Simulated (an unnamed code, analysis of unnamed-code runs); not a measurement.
# Y4S3N2 (C2/m), nudged elastic band: H transfer from N to N (q = +1), part 3 of 3

Aim: the barrier of one jump in Y4S3N2 (C2/m) at charge +1: H transfer from N to N. The model is a cell of 108 host atoms with 1 H put in; H is the atom that moves.

unnamed code; plane-wave PAW DFT, PBEsol; nudged elastic band between two relaxed defect structures at fixed charge in a uniform background.

So far, barrier forward (eV): step 4 (nudged elastic band, charge +1) 2.14.

### 5. Single point at the top of the path, PBEsol

A single point at the top of the band gives the levels near the gap and the populations there.

This step: plane-wave PAW DFT, PBEsol; single point of a defect supercell on a structure of the PBEsol path.

qp1_c108k1s.top.probe/input.yaml reads:

```yaml
crystal:
  lattice:
    - [0.0, -11.37446657, 0.0]
    - [-12.77813411, -3.79148886, 0.02476517]
    - [-0.65688509, -3.79148886, -15.28259504]
  atoms:
    - { symbol: "Y", position: [0.25281524, 0.0657417, 0.1733284] }
    - { symbol: "Y", position: [0.07987728, 0.43436256, 0.32387417] }
    - { symbol: "Y", position: [0.14474737, 0.13616506, 0.4276647] }
    - { symbol: "Y", position: [0.18796882, 0.36339089, 0.07109862] }
    - { symbol: S, position: [-2.55e-05, -0.00074484, -0.00093312] }
    - { symbol: S, position: [0.05794126, 0.21780692, 0.10653954] }
    - { symbol: S, position: [0.27495829, 0.28237847, 0.39254695] }
    - { symbol: "N", position: [0.21345069, 0.03862938, 0.31813727] }
    - { symbol: "N", position: [0.11839271, 0.46319115, 0.18004496] }
    - { symbol: "Y", position: [0.25312435, 0.06106213, 0.67602608] }
    - { symbol: "Y", position: [0.08069821, 0.43421255, 0.82309582] }
    - { symbol: "Y", position: [0.14557407, 0.1351468, 0.92703139] }
    - { symbol: "Y", position: [0.18824489, 0.36300517, 0.57053144] }
    - { symbol: S, position: [1.667e-05, -0.00090846, 0.49912696] }
    - { symbol: S, position: [0.05886287, 0.21627666, 0.60944313] }
    - { symbol: S, position: [0.27548675, 0.28135118, 0.89103238] }
    - { symbol: "N", position: [0.21481575, 0.03389417, 0.81952396] }
    - { symbol: "N", position: [0.11980915, 0.46343888, 0.67810638] }
    - { symbol: "Y", position: [0.25308758, 0.56428482, 0.17516995] }
    - { symbol: "Y", position: [0.07890007, 0.93748631, 0.32220668] }
    - { symbol: "Y", position: [0.14540124, 0.63544123, 0.42761233] }
    - { symbol: "Y", position: [0.18772854, 0.86333254, 0.07117707] }
    - { symbol: S, position: [0.00045997, 0.49908387, -0.00132975] }
    - { symbol: S, position: [0.05787285, 0.71718547, 0.10746323] }
    - { symbol: S, position: [0.27116867, 0.78522657, 0.38722006] }
    - { symbol: "N", position: [0.21529732, 0.53492477, 0.32011007] }
    - { symbol: "N", position: [0.1180992, 0.96457094, 0.1786765] }
    - { symbol: "Y", position: [0.25420249, 0.56395762, 0.67490459] }
    - { symbol: "Y", position: [0.08015141, 0.93268565, 0.82487778] }
    - { symbol: "Y", position: [0.14516754, 0.63533437, 0.92755869] }
    - { symbol: "Y", position: [0.18813035, 0.86277179, 0.57048607] }
    - { symbol: S, position: [-0.00346186, 0.49919899, 0.49905218] }
    - { symbol: S, position: [0.05927222, 0.71594855, 0.60561322] }
    - { symbol: S, position: [0.27556289, 0.78057783, 0.89155054] }
    - { symbol: "N", position: [0.21490886, 0.53559681, 0.81866687] }
    - { symbol: "N", position: [0.11935738, 0.95995794, 0.68002776] }
    - { symbol: "Y", position: [0.58656847, 0.06561322, 0.17335079] }
    - { symbol: "Y", position: [0.41464518, 0.4344438, 0.32326884] }
    - { symbol: "Y", position: [0.47846724, 0.13576127, 0.42764446] }
    - { symbol: "Y", position: [0.5212392, 0.36306727, 0.07074768] }
    - { symbol: S, position: [0.33336624, -0.00084397, -0.00089534] }
    - { symbol: S, position: [0.39120835, 0.217706, 0.10653114] }
    - { symbol: S, position: [0.60628382, 0.28407429, 0.39774003] }
    - { symbol: "N", position: [0.5475669, 0.03838034, 0.31815567] }
    - { symbol: "N", position: [0.45213626, 0.4629333, 0.17953409] }
    - { symbol: "Y", position: [0.58713873, 0.06006086, 0.67584775] }
    - { symbol: "Y", position: [0.4127721, 0.43422622, 0.82554142] }
    - { symbol: "Y", position: [0.47882868, 0.13511414, 0.92698312] }
    - { symbol: "Y", position: [0.51874971, 0.34996837, 0.58090837] }
    - { symbol: S, position: [0.33299021, -0.0004531, 0.49898922] }
    - { symbol: S, position: [0.387109, 0.21324086, 0.61073237] }
    - { symbol: S, position: [0.60882386, 0.28125307, 0.89107138] }
    - { symbol: "N", position: [0.54825335, 0.0338411, 0.81937623] }
    - { symbol: "N", position: [0.45363736, 0.4610753, 0.68059097] }
    - { symbol: "Y", position: [0.58705874, 0.56422518, 0.17271892] }
    - { symbol: "Y", position: [0.41230883, 0.93837202, 0.32231399] }
    - { symbol: "Y", position: [0.47399132, 0.64849244, 0.41722442] }
    - { symbol: "Y", position: [0.52124361, 0.86338922, 0.07119496] }
    - { symbol: S, position: [0.33281216, 0.49973205, -0.00010896] }
    - { symbol: S, position: [0.39102259, 0.71737405, 0.10775659] }
    - { symbol: S, position: [0.61007265, 0.78498489, 0.38759843] }
    - { symbol: "N", position: [0.5492285, 0.53730304, 0.31760886] }
    - { symbol: "N", position: [0.45160756, 0.96460857, 0.17879812] }
    - { symbol: "Y", position: [0.58525232, 0.56438059, 0.67770112] }
    - { symbol: "Y", position: [0.4134137, 0.93267464, 0.82484215] }
    - { symbol: "Y", position: [0.47831489, 0.63566348, 0.92858596] }
    - { symbol: "Y", position: [0.52147197, 0.86273993, 0.5701484] }
    - { symbol: S, position: [0.343422, 0.49917483, 0.49910241] }
    - { symbol: S, position: [0.39494724, 0.71432783, 0.60036746] }
    - { symbol: S, position: [0.60890262, 0.7806206, 0.89157867] }
    - { symbol: "N", position: [0.54786134, 0.53561904, 0.81997939] }
    - { symbol: "N", position: [0.45244453, 0.95972978, 0.68000867] }
    - { symbol: "Y", position: [0.91953883, 0.06578331, 0.17330274] }
    - { symbol: "Y", position: [0.7479185, 0.4340907, 0.32041607] }
    - { symbol: "Y", position: [0.81161258, 0.13558019, 0.42802486] }
    - { symbol: "Y", position: [0.85555526, 0.36279287, 0.06946969] }
    - { symbol: S, position: [0.66672171, -0.00075593, -0.00094199] }
    - { symbol: S, position: [0.72458667, 0.21789572, 0.10667498] }
    - { symbol: S, position: [0.93904968, 0.28354104, 0.39495397] }
    - { symbol: "N", position: [0.88017754, 0.038581, 0.31818955] }
    - { symbol: "N", position: [0.78619294, 0.46279541, 0.17812046] }
    - { symbol: "Y", position: [0.92078266, 0.06105688, 0.67579267] }
    - { symbol: "Y", position: [0.74719089, 0.4339313, 0.82407777] }
    - { symbol: "Y", position: [0.81220201, 0.13513949, 0.92698966] }
    - { symbol: "Y", position: [0.85746036, 0.35723633, 0.57476583] }
    - { symbol: S, position: [0.66671911, -0.00099876, 0.49911072] }
    - { symbol: S, position: [0.72604529, 0.21340427, 0.61064694] }
    - { symbol: S, position: [0.94257973, 0.28108214, 0.89027593] }
    - { symbol: "N", position: [0.88166732, 0.03405985, 0.81935129] }
    - { symbol: "N", position: [0.78397766, 0.46261708, 0.67887755] }
    - { symbol: "Y", position: [0.92040056, 0.5644188, 0.17381324] }
    - { symbol: "Y", position: [0.74671997, 0.93726624, 0.32227621] }
    - { symbol: "Y", position: [0.81358765, 0.64115866, 0.42336682] }
    - { symbol: "Y", position: [0.85462744, 0.86318839, 0.07107912] }
    - { symbol: S, position: [0.66711392, 0.49883879, -0.00135164] }
    - { symbol: S, position: [0.72474721, 0.71705952, 0.1068279] }
    - { symbol: S, position: [0.94409707, 0.78216691, 0.38881527] }
    - { symbol: "N", position: [0.87952489, 0.53593345, 0.31912166] }
    - { symbol: "N", position: [0.78513255, 0.96433405, 0.17873599] }
    - { symbol: "Y", position: [0.91984729, 0.56405632, 0.67424647] }
    - { symbol: "Y", position: [0.74705547, 0.93281335, 0.82475907] }
    - { symbol: "Y", position: [0.81241019, 0.63505656, 0.92696031] }
    - { symbol: "Y", position: [0.85518649, 0.86228831, 0.57051273] }
    - { symbol: S, position: [0.66163742, 0.49922622, 0.49903477] }
    - { symbol: S, position: [0.72569647, 0.71502096, 0.60319944] }
    - { symbol: S, position: [0.94213043, 0.78070018, 0.89156994] }
    - { symbol: "N", position: [0.88178463, 0.53517233, 0.8180654] }
    - { symbol: "N", position: [0.78615609, 0.96003234, 0.67994946] }
    - { symbol: H, position: [0.53662678, 0.49932993, 0.49915114] }
total_charge: 1
basis:
  ecutwfc: 420
  xc_grid: 2
hamiltonian:
  xc: pbesol
kpoints:
  mp_grid: { grid: [1, 1, 1], shift: [0.25, 0.25, 0.25] }
scf:
  occupations: { method: fixed }
  max_iter: 120
output:
  forces: true
  eigenvalues: true
  eigenstates: { localisation: true }
  populations: true
  write_density: true
  write_potential: true
  volumetric_format: npy
  elf: true
checkpoint:
  write: "../qp1_c108k1s.top.probe.run"
  compress: false
  write_wavefunctions: false
  write_every: 100000
```

The run is started by

```console
$ dft run input.yaml --threads 32 --pin off --max-ram 84787MiB --backend cuda --events-out ev --progress --plain --runs-dir out --max-vram 78GiB
```

The job ended after 3.5 s (1 × NVIDIA GB200 with 32 threads of Arm Neoverse V2, shared host; peak memory 1.9 GiB; 25 s of CPU time).

This step gave:

```
free energy : -223345.4853 eV
```

From eigenstates.tsv, first k-point; energies on the run's zero. The participation number counts the atoms that a state is spread over, of 109; bands count from 0.

| spin | band | energy (eV) | occupation | participation | largest share on | share |
| --- | --- | --- | --- | --- | --- | --- |
| both | 426 | 7.749 | 2.00 | 42.4 | N63 | 0.04 |
| both | 427 | 7.793 | 2.00 | 47.1 | N99 | 0.05 |
| both | 428 | 7.798 | 2.00 | 53.3 | N108 | 0.03 |
| both | 429 | 7.818 | 2.00 | 52.0 | N27 | 0.04 |
| both | 430 | 8.094 | 2.00 | 39.8 | N45 | 0.05 |
| both | 431 | 8.170 | 2.00 | 40.9 | N53 | 0.04 |
| both | 432 | 9.502 | 0.00 | 23.0 | S104 | 0.10 |
| both | 433 | 9.806 | 0.00 | 38.0 | Y66 | 0.04 |
| both | 434 | 9.972 | 0.00 | 22.6 | Y39 | 0.07 |
| both | 435 | 10.172 | 0.00 | 30.4 | Y22 | 0.05 |
| both | 436 | 10.447 | 0.00 | 99.5 | Y57 | 0.02 |

Under PBEsol at one point at (¼, ¼, ¼), the highest filled state is spread over 41 of 109 atoms, and the lowest empty one, 1.33 eV above it, is spread over 23 of 109 atoms.

The distance between the highest filled and the lowest empty level goes from 1.52 eV at the start to 1.33 eV at the top.

### 6. Outcome

| Item | Value |
| --- | --- |
| barrier forward | 2.14 eV (in doubt, see below) |
| barrier backward | 2.14 eV |
| end less start | 0.00 eV |
| hop length | 5.35 Å |
| band iterations, as the log counts them | 35 |

What this shows: The top of the band lies 2.14 eV above the start and 2.14 eV above the end, which are alike in energy and neighbours. The path has 2 maxima, and only the highest was climbed; it lies 0.64 eV above the dip at image 2. In at least one step between neighbouring images a covalent bond changes partner or an atom goes far. The images sample such a step coarsely, so the top may lie higher. For hydrogen, zero-point energy and tunnelling change the rate much, so no rate follows from this barrier alone. The order of the top as a saddle was not checked for all atoms, so a bent path could be lower. No image-charge correction is applied; it largely cancels along a path if the charge stays localised alike. Keep in mind: one k-point off the zone centre stands for the whole zone.

[Logs are printed without paths, hosts, clocks, repeated set-up lines and the standing remarks that a program may print on its own settings, such as how far it seeks lower states.]

[Hosts, paths, dates, database ids (printed as entryN), source tags and the programs' standing remarks are cut or masked in the printed files.]
